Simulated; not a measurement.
# Angle-resolved view of the (111) face of CsCl-type TiAl (slab Ti8Al9)

Aim: the bands that angle-resolved photoemission would see on the (111) face of CsCl-type TiAl (slab Ti8Al9), and the vacuum level.

Method: DFT, PBEsol, plane-wave PAW, default files, scalar-relativistic, in the first sound run; inputs show where later runs differ.

## (1) The starting structure

It takes space group Pm-3m (No. 221, cubic). Conventional cell: a = 3.179 Å, b = 3.179 Å, c = 3.179 Å, α = 90.00°, β = 90.00°, γ = 90.00°. Nearest to Ti lie 8 Al at 2.75 Å. Nearest to Al lie 8 Ti at 2.75 Å. Farther neighbours are not listed.

As a file:

```cif
data_structure
_symmetry_space_group_name_H-M 'P 1'
_symmetry_Int_Tables_number 1
_cell_length_a 3.1791
_cell_length_b 3.1791
_cell_length_c 3.1791
_cell_angle_alpha 90.000
_cell_angle_beta 90.000
_cell_angle_gamma 90.000
_cell_volume 32.13
loop_
_atom_site_label
_atom_site_type_symbol
_atom_site_fract_x
_atom_site_fract_y
_atom_site_fract_z
_atom_site_occupancy
Ti1 Ti 0.00000 0.00000 0.00000 1
Al2 Al 0.50000 0.50000 0.50000 1
```

## (2) The crystal that the slab is cut from

The crystal itself, as given and without relaxation, is the reference for what the surface changes.

The input, input.yaml:

```yaml
crystal:
  lattice:
    - [3.179064, 0.0, 0.0]
    - [0.0, 3.179064, 0.0]
    - [0.0, 0.0, 3.179064]
  atoms:
    - { symbol: Ti, position: [0.0, 0.0, 0.0] }
    - { symbol: Al, position: [0.5, 0.5, 0.5] }
kpoints:
  mp_grid: { grid: [8, 8, 8] }
scf:
  occupations: { method: fermi_dirac, width: 0.05 }
  n_extra_bands: 4
hamiltonian:
  xc: pbesol
  pseudopotentials: { kind: paw }
output:
  forces: true
  stress: true
```

On the command line:

```bash
dft run input.yaml --threads 4 --pin off --max-ram 14336MiB --backend cpu --events-out ev --progress --plain --runs-dir out
```

Numbers of over 12 decimals in the logs are rounded to 6 here.

The log of the run:

```text
scf.n_extra_bands = 4 over 8 filled bands (N_el = 15.0): the run solves 12 bands
Engine: dft, aarch64-unknown-linux-gnu
Pseudopotentials: kind: paw
Pseudopotential: Ti, paw, valence charge 12, recommended cutoff 420 eV (normal), Ti.paw
Pseudopotential: Al, paw, valence charge 3, recommended cutoff 420 eV (normal), Al.paw
Functional definition: PBEsol
  exchange = pbesol_x
  correlation = pbesol_c
Crystal: 2 atoms, lattice volume = 32.129 Å³
Basis set: ecut = 420 eV, 619 PW (Γ), exchange–correlation on 48×48×48 points (8 copies of the dense FFT grid, shifted against one another)
Bands: 12, of which v1, the nominal top of the filled ones, is band 8 counted from 1 (7 counted from 0)
Symmetry: 48 space group operations
Space group: Pm-3m (ITA 221), of the structure as read, at distance tolerance 3.2e-5 Å
k-points: 35 of 512
Non-local potential: Ti, projectors of the file, l = 0: 3, l = 1: 2, l = 2: 3, l = 3: 1
Non-local potential: Al, projectors of the file, l = 0: 2, l = 1: 2, l = 2: 1
PAW form: soft (Blöchl's): semilocal exchange-correlation on the pseudo side does not see the compensation charge
PAW frozen core: Ti, regenerated for the run's functional, and the local potential with it (the file was generated under x = pbe(κ = 0.804, μ = 0.219515), c = pbe(β = 0.066725))
PAW frozen core: Al, regenerated for the run's functional, and the local potential with it (the file was generated under x = pbe(κ = 0.804, μ = 0.219515), c = pbe(β = 0.066725))
PAW one-centre angular grid: Ti, 590 points (default); XC on 64 Gauss nodes
PAW one-centre angular grid: Al, 110 points (default); XC on 64 Gauss nodes
Initial density: superposition of atomic densities (neutral atoms: chi_scale 0, normalization atom), corrected by the library's trained network
Initial wavefunctions: pseudopotential atomic-orbital guess
Functional: x = pbesol(κ = 0.804, μ = 0.123457), c = pbesol(β = 0.046)
SCF iter   1: F=—  HF=-2998.988910 eV  |F-HF|=—  |Δ(HF+E_count)|=         —  Δρ=4.97e-3  dr2=1.18e-2  ethr=1.77e-3  ⟨swp⟩=5.0  Hψ=2147  notcnv=0
preconditioner: auto → none  [metal: Δε(μ)=0.040 eV  Ē_g=5.305 eV  σ=0.050 eV  W_gap=0.19  n_scr=6 (ndim 8)  ℏωp=17.3 eV  f_vac=0.000  D(μ)=2.95/eV (n_scr^D=32)  sad-step TF]
SCF iter   2: F=—  HF=-2998.987252 eV  |F-HF|=—  |Δ(HF+E_count)|=   1.66e-3  Δρ=3.52e-3  dr2=7.18e-3  ethr=7.88e-5  ⟨swp⟩=1.0  Hψ=700  notcnv=0
SCF iter   3: F=—  HF=-2998.985335 eV  |F-HF|=—  |Δ(HF+E_count)|=   1.92e-3  Δρ=5.24e-4  dr2=3.84e-5  ethr=4.79e-5  ⟨swp⟩=2.1  Hψ=636  notcnv=0
SCF iter   4: F=—  HF=-2998.985338 eV  |F-HF|=—  |Δ(HF+E_count)|=   3.07e-6  Δρ=9.82e-5  dr2=1.83e-6  ethr=2.56e-7  ⟨swp⟩=2.9  Hψ=710  notcnv=0
iter 5 did not close the SCF: its close was put off for the readings that it lacked (scf_convergence_deferred on its scf_iter line)
SCF iter   5: F=-2998.985338 eV  HF=-2998.985338 eV  |F-HF|=1.35e-8  |Δ(HF+E_count)|=   4.75e-7  Δρ=9.33e-6  dr2=2.40e-8  ethr=1.22e-8  ⟨swp⟩=2.8  Hψ=661  notcnv=0
SCF iter   6: F=-2998.985338 eV  HF=-2998.985338 eV  |F-HF|=1.82e-12  |Δ(HF+E_count)|=  3.21e-10  Δρ=5.71e-7  dr2=5.35e-11  ethr=1.60e-10  ⟨swp⟩=2.0  Hψ=1267  notcnv=0
SCF 1 converged in 6 iterations: F = -2998.985338 eV  dr2 = 5.35e-11
  greatest PAW one-centre occupation: 0.999 electrons in one spin orbital (limit 2), on the Ti atom at site 0 (counted from 0), in its partial waves of l = 0
SCF converged after 6 iterations
Free energy (F): -2998.985338 eV
Harris-Foulkes:  -2998.985338 eV  (|F-HF|=1.82e-12)
Internal energy: -2998.961974 eV  (E = F + TS)
E sigma→0 (E₀):  -2998.973656 eV
Entropy (-TS):   -0.023364 eV (-11.682 meV/atom)
Fermi energy:    11.346846 eV
--- Per-component energies (eV) ---
  E_band       = -162.648578
  E_kinetic    = 296.363578
  E_local      = -1022.070182  (includes V_loc(G=0)·N_el)
  E_nonlocal   = 20.620267
  E_hartree    = 434.286083
  E_xc         = -136.582217
  E_vxc        = -151.277891  (∫ρ·V_xc dr)
  E_paw        = -1477.824328  (= ΣΔE_a)
  E_vpaw       = -174.856416  (= ΣTr[D̂ρ^β])
  E_aug_tail   = 0.000122  (compensation charges beyond the density's cutoff)
  E_ewald      = -1113.913820
  E_core_change = 0.158523  (= ΣΔE_core)
  E_smearing   = -0.023364  (= −TS)
  E_closure    = 0.000000  (closes the sum)
  Σ components = -2998.985338   (vs F -2998.985338, Δ=0.00e0)
--- Forces (eV/Å), atoms counted from 1 ---
  atom   1  Ti    -0.00000000    -0.00000000    -0.00000000
  atom   2  Al     0.00000000     0.00000000     0.00000000
  max |Σ_I F_I| component: 4.27e-31 eV/Å
--- Stress (GPa, compression-positive) ---
       -2.386243      -0.000000       0.000000
        0.000000      -2.386243       0.000000
        0.000000      -0.000000      -2.386243
  P = ⅓ Tr σ = -2.3862 GPa (-23.862 kbar)
```

Wall time 1.2 s (4 threads of Arm Neoverse V2, shared host); peak memory 0.29 GiB; 1.6 s of CPU time.

This step gave:

| Quantity | Value |
| --- | --- |
| free energy | -2998.9853 eV |
| energy at zero smearing | -2998.9737 eV |
| smearing term TS | 0.02336 eV |
| Fermi energy | 11.35 eV |
| symmetry operations | 48 |
| pressure | -2.386 GPa |

At -2.4 GPa the cell is away from the equilibrium volume of this level: left free, it would shrink.

## (3) Relaxation

System of this step: Ti8Al9. The cell holds 17 atoms: 9 Al and 8 Ti. Cell: a = 4.496 Å, b = 4.496 Å, c = 30.683 Å, α = 90.0°, β = 90.0°, γ = 60.0°. It derives from TiAl. How the cell was made: not stoichiometric; both faces alike. Regions: L1, 1 atom (1 Al); L2, 1 atom (1 Ti); L3, 1 atom (1 Al); mid, 3 atoms (2 Ti and 1 Al); rest, 11 atoms (5 Ti and 6 Al). Vacuum lies along c.

The cut or typed positions aren't at rest, and spectra shift with geometry, so the relaxation comes first. 7 atoms are held to stand for the bulk.

The input, input.yaml:

```yaml
crystal:
  lattice:
    - [4.4958754245, 0.0, 0.0]
    - [2.2479377122, 3.8935423298, 0.0]
    - [0.0, 0.0, 30.6834676494]
  atoms:
    - { symbol: Al, position: [0.333333333, 0.333333333, 0.739273276] }
    - { symbol: Ti, position: [0.666666667, 0.666666667, 0.709364117] }
    - { symbol: Al, position: [0.0, 0.0, 0.679454957] }
    - { symbol: Ti, position: [0.333333333, 0.333333333, 0.649545798] }
    - { symbol: Al, position: [0.666666667, 0.666666667, 0.619636638] }
    - { symbol: Ti, position: [0.0, 0.0, 0.589727479] }
    - { symbol: Al, position: [0.333333333, 0.333333333, 0.559818319] }
    - { symbol: Ti, position: [0.666666667, 0.666666667, 0.52990916] }
    - { symbol: Al, position: [0.0, 0.0, 0.5] }
    - { symbol: Ti, position: [0.333333333, 0.333333333, 0.47009084] }
    - { symbol: Al, position: [0.666666667, 0.666666667, 0.440181681] }
    - { symbol: Ti, position: [0.0, 0.0, 0.410272521] }
    - { symbol: Al, position: [0.333333333, 0.333333333, 0.380363362] }
    - { symbol: Ti, position: [0.666666667, 0.666666667, 0.350454202] }
    - { symbol: Al, position: [0.0, 0.0, 0.320545043] }
    - { symbol: Ti, position: [0.333333333, 0.333333333, 0.290635883] }
    - { symbol: Al, position: [0.666666667, 0.666666667, 0.260726724] }
kpoints:
  mp_grid: { grid: [12, 12, 1] }
scf:
  occupations: { method: fermi_dirac, width: 0.05 }
  n_extra_bands: 14
hamiltonian:
  xc: pbesol
  pseudopotentials: { kind: paw }
output:
  forces: true
  write_potential: true
  volumetric_format: []
relax:
  f_tol: 0.03
  max_steps: 45
  constraints: [{ sites: [5, 6, 7, 8, 9, 10, 11] }]
```

The log of the run:

```text
[...]
Crystal: 17 atoms, lattice volume = 537.110 Å³
Basis set: ecut = 420 eV, 10501 PW (Γ), exchange–correlation on 64×64×432 points (8 copies of the dense FFT grid, shifted against one another)
Bands: 76, of which v1, the nominal top of the filled ones, is band 62 counted from 1 (61 counted from 0)
Symmetry: 12 space group operations
[...]
k-points: 19 of 144
[...]
SCF iter   1: F=—  HF=-24511.997791 eV  |F-HF|=—  |Δ(HF+E_count)|=         —  Δρ=4.85e-3  dr2=2.74e-1  ethr=1.77e-3  ⟨swp⟩=8.1  Hψ=6576  notcnv=0
[...]
SCF iter   6: F=-24511.978760 eV  HF=-24511.978764 eV  |F-HF|=4.54e-6  |Δ(HF+E_count)|=   1.26e-6  Δρ=2.25e-5  dr2=6.48e-6  ethr=1.83e-8  ⟨swp⟩=14.3  Hψ=14939  notcnv=0
SCF 1 converged in 6 iterations: F = -24511.978760 eV  dr2 = 6.48e-6
[...]
relax step   1: F+E_penalty+E_count = -24511.97875967 eV  Δ(F+E_penalty+E_count) = +0.000e0 eV  max|allowed force component| = 4.469e-1 eV/Å  Δτ_max = 0.0000 Å  (6 SCF iters, dr2 threshold 2.25e-5 eV, accepted)
[...]
iter 1 solved again at ethr=6.88e-4 eV; its pass at ethr=3.10e-3 eV (dr2=8.46e-1 eV) is discarded
SCF iter   1: F=—  HF=-24512.121962 eV  |F-HF|=—  |Δ(HF+E_count)|=         —  Δρ=6.83e-3  dr2=1.04e0  ethr=6.88e-4  ⟨swp⟩=1.9  Hψ=4902  notcnv=0
eigensolver tolerance schedule calibrated: the retry pair's looser diagonalisation under-reported the residual by θ = 0.19 (0.28/decade); ethr = c·dr2/N_el runs at the constant in force after the calibration composes with the one it found (an armed cap, an earlier calibration), c = 1.2e-2
[...]
SCF iter   2: F=—  HF=-24512.077544 eV  |F-HF|=—  |Δ(HF+E_count)|=   4.44e-2  Δρ=2.62e-3  dr2=4.05e-2  ethr=1.04e-4  ⟨swp⟩=3.8  Hψ=3364  notcnv=0
[...]
SCF iter   6: F=-24512.069968 eV  HF=-24512.069973 eV  |F-HF|=4.50e-6  |Δ(HF+E_count)|=   4.32e-7  Δρ=3.15e-5  dr2=7.90e-6  ethr=1.25e-9  ⟨swp⟩=11.6  Hψ=14731  notcnv=0
SCF 2 converged in 6 iterations: F = -24512.069968 eV  dr2 = 7.90e-6
relax step   2: F+E_penalty+E_count = -24512.06996846 eV  Δ(F+E_penalty+E_count) = -9.121e-2 eV  max|allowed force component| = 1.544e-1 eV/Å  Δτ_max = 0.1509 Å  (6 SCF iters, dr2 threshold 1.25e-5 eV, accepted)
SCF iter   1: F=—  HF=-24512.076744 eV  |F-HF|=—  |Δ(HF+E_count)|=         —  Δρ=1.42e-3  dr2=7.73e-2  ethr=1.42e-4  ⟨swp⟩=2.5  Hψ=2496  notcnv=0  defer=1
[...]
SCF iter   6: F=-24512.074470 eV  HF=-24512.074470 eV  |F-HF|=1.18e-7  |Δ(HF+E_count)|=   4.10e-7  Δρ=4.43e-6  dr2=2.58e-7  ethr=1.21e-9  ⟨swp⟩=12.3  Hψ=11911  notcnv=0
SCF 3 converged in 6 iterations: F = -24512.074470 eV  dr2 = 2.58e-7
  Residual-converged pass: ⟨swp⟩=1.2  Hψ=1523  notcnv=0  max |occ|·‖R‖ = 7.0e-9 eV (tolerance 1.0e-8 eV)  dr2=2.58e-7  dr2_onsite=9.01e-9  max |Δocc| = 5.4e-11
relax step   3: F+E_penalty+E_count = -24512.07446974 eV  Δ(F+E_penalty+E_count) = -4.501e-3 eV  max|allowed force component| = 3.006e-2 eV/Å  Δτ_max = 0.0153 Å  (6 SCF iters, dr2 threshold 1.49e-6 eV, accepted)
SCF iter   1: F=—  HF=-24512.074586 eV  |F-HF|=—  |Δ(HF+E_count)|=         —  Δρ=3.07e-4  dr2=1.18e-3  ethr=6.42e-5  ⟨swp⟩=2.1  Hψ=1974  notcnv=0
[...]
SCF iter   6: F=-24512.074875 eV  HF=-24512.074875 eV  |F-HF|=1.48e-8  |Δ(HF+E_count)|=   1.41e-7  Δρ=2.13e-6  dr2=5.58e-8  ethr=8.13e-11  ⟨swp⟩=10.5  Hψ=11937  notcnv=0
SCF 4 converged in 6 iterations: F = -24512.074875 eV  dr2 = 5.58e-8
relax step   4: F+E_penalty+E_count = -24512.07487525 eV  Δ(F+E_penalty+E_count) = -4.055e-4 eV  max|allowed force component| = 1.710e-2 eV/Å  Δτ_max = 0.0060 Å  (6 SCF iters, accepted)
NSCF: frozen V_eff on 19 k-points
the band table was solved once a step of the walk had ended and its energy, with any forces and stress, was formed, with the checks that follow a solve (6694 applications of the Hamiltonian). They found nothing against the state; the energy, forces and stress were not computed again (output.eigenvalues in the input reference)
WARN: The input density's exchange-correlation potential varies sharply where the density is thin. Do not read a vacuum level from v_tot or v_xc, or from such a field of the output density. On a cell that repeats whose density bears no net charge and no dipole along the vacuum's axis use v_es (v_loc + v_h of the components); under efield.dipole_correction with no amplitude use v_es + v_field, which holds any external [...]
SCF converged after 6 iterations
Free energy (F): -24512.074875 eV
[...]
Internal energy: -24511.885181 eV  (E = F + TS)
E sigma→0 (E₀):  -24511.980028 eV
Entropy (-TS):   -0.189694 eV (-11.158 meV/atom)
Fermi energy:    3.502194 eV
[...]
--- Forces (eV/Å), atoms counted from 1 ---
  atom   1  Al    -0.00000000     0.00000000     0.00329285
  atom   2  Ti     0.00000000     0.00000000    -0.01709702
  atom   3  Al    -0.00000000    -0.00000000     0.00335154
  atom   4  Ti     0.00000000     0.00000000     0.01122976
  atom   5  Al     0.00000000     0.00000000    -0.00377286
  atom   6  Ti    -0.00000000    -0.00000000     0.03708715
  atom   7  Al    -0.00000000    -0.00000000    -0.13541406
  atom   8  Ti    -0.00000000     0.00000000    -0.16693931
  atom   9  Al     0.00000000    -0.00000000     0.00000000
  atom  10  Ti     0.00000000    -0.00000000     0.16693931
  atom  11  Al     0.00000000     0.00000000     0.13541406
  atom  12  Ti     0.00000000     0.00000000    -0.03708715
  atom  13  Al    -0.00000000    -0.00000000     0.00377286
  atom  14  Ti    -0.00000000    -0.00000000    -0.01122976
  atom  15  Al     0.00000000     0.00000000    -0.00335154
  atom  16  Ti    -0.00000000    -0.00000000     0.01709702
  atom  17  Al    -0.00000000    -0.00000000    -0.00329285
  max |Σ_I F_I| component: 1.39e-17 eV/Å
--- Band table (eV; the first three rows and the last of 19) ---
  k-point 0: bands = [... 58 lower, 3.4604, 3.5620, 3.9782, 3.9782, 4.0076, 4.0429, 4.0429, 4.3072, ... 10 higher]
  k-point 1: bands = [... 58 lower, 3.5700, 3.6848, 3.8656, 3.8687, 3.9403, 4.0200, 4.0701, 4.2007, ... 10 higher]
  k-point 2: bands = [... 58 lower, 3.5410, 3.6841, 3.7160, 3.7703, 3.9104, 3.9817, 4.0380, 4.1691, ... 10 higher]
  k-point 18: bands = [... 58 lower, 3.2312, 3.2360, 3.3287, 3.3444, 3.3444, 3.3968, 3.3968, 3.6709, ... 10 higher]
--- Relaxed structure (4 steps of the walk, 4 accepted, 0 SCFs on fresh bases) ---
  F+E_penalty+E_count = -24512.07487525 eV   max|allowed force component| = 1.710e-2 eV/Å
  atoms:
    - { symbol: Al, position: [0.333333, 0.333333, 0.734891] }
    - { symbol: Ti, position: [0.666667, 0.666667, 0.707016] }
    - { symbol: Al, position: [8.708470946709247e-19, -4.354235473403016e-19, 0.682441] }
    - { symbol: Ti, position: [0.333333, 0.333333, 0.647972] }
    - { symbol: Al, position: [0.666667, 0.666667, 0.618516] }
    - { symbol: Ti, position: [0.0, 0.0, 0.589727] }
    - { symbol: Al, position: [0.333333, 0.333333, 0.559818] }
    - { symbol: Ti, position: [0.666667, 0.666667, 0.52990916] }
    - { symbol: Al, position: [0.0, 0.0, 0.5] }
    - { symbol: Ti, position: [0.333333, 0.333333, 0.470091] }
    - { symbol: Al, position: [0.666667, 0.666667, 0.440182] }
    - { symbol: Ti, position: [0.0, 0.0, 0.410273] }
    - { symbol: Al, position: [0.333333, 0.333333, 0.381484] }
    - { symbol: Ti, position: [0.666667, 0.666667, 0.352028] }
    - { symbol: Al, position: [-8.708470946709243e-19, 4.354235473403018e-19, 0.317559] }
    - { symbol: Ti, position: [0.333333, 0.333333, 0.292984] }
    - { symbol: Al, position: [0.666667, 0.666667, 0.265109] }
```

The job ended after 47 s (4 threads; peak memory 1.6 GiB; 3.1 min of CPU time).

Relaxation path:

```csv
step,energy less that of the first step (eV),largest force component (eV/Å)
1,0.0000,0.4469
2,-0.0912,0.1544
3,-0.0957,0.0301
4,-0.0961,0.0171
```

Forces are held to the 12 operations that the run works with; a distortion that breaks them can't arise in this run.

The atoms that moved most (Å):

```csv
atom,dx,dy,dz,length
Al17,0.000,0.000,0.134,0.134
Al1,0.000,0.000,-0.134,0.134
Al15,0.000,0.000,-0.092,0.092
Al3,0.000,0.000,0.092,0.092
Ti16,0.000,0.000,0.072,0.072
Ti2,0.000,0.000,-0.072,0.072
Ti14,0.000,0.000,0.048,0.048
Ti4,0.000,0.000,-0.048,0.048
```

This step gave:

- free energy: -24512.0749 eV
- energy at zero smearing: -24511.9800 eV
- smearing term TS: 0.1897 eV
- Fermi energy: 3.502 eV
- symmetry operations: 12
- work function, upper face: 4.549 eV
- work function, lower face: 4.549 eV

The relaxation ends 5.7 meV an atom lower, with a largest force component of 0.017 eV/Å on the free atoms.

(Part 1 of 3 ends here.)

[Logs are printed without paths, hosts, clocks, repeated set-up lines and the standing remarks that a program may print on its own settings, such as how far it seeks lower states.]

[Hosts, paths, dates, database ids (printed as entryN), source tags and the programs' standing remarks are cut or masked in the printed files.]

[Maps of the electrostatic potential energy from the program leave out the sawtooth potential of an applied field or a dipole correction, so their vacuum need not be flat; work functions include it.]
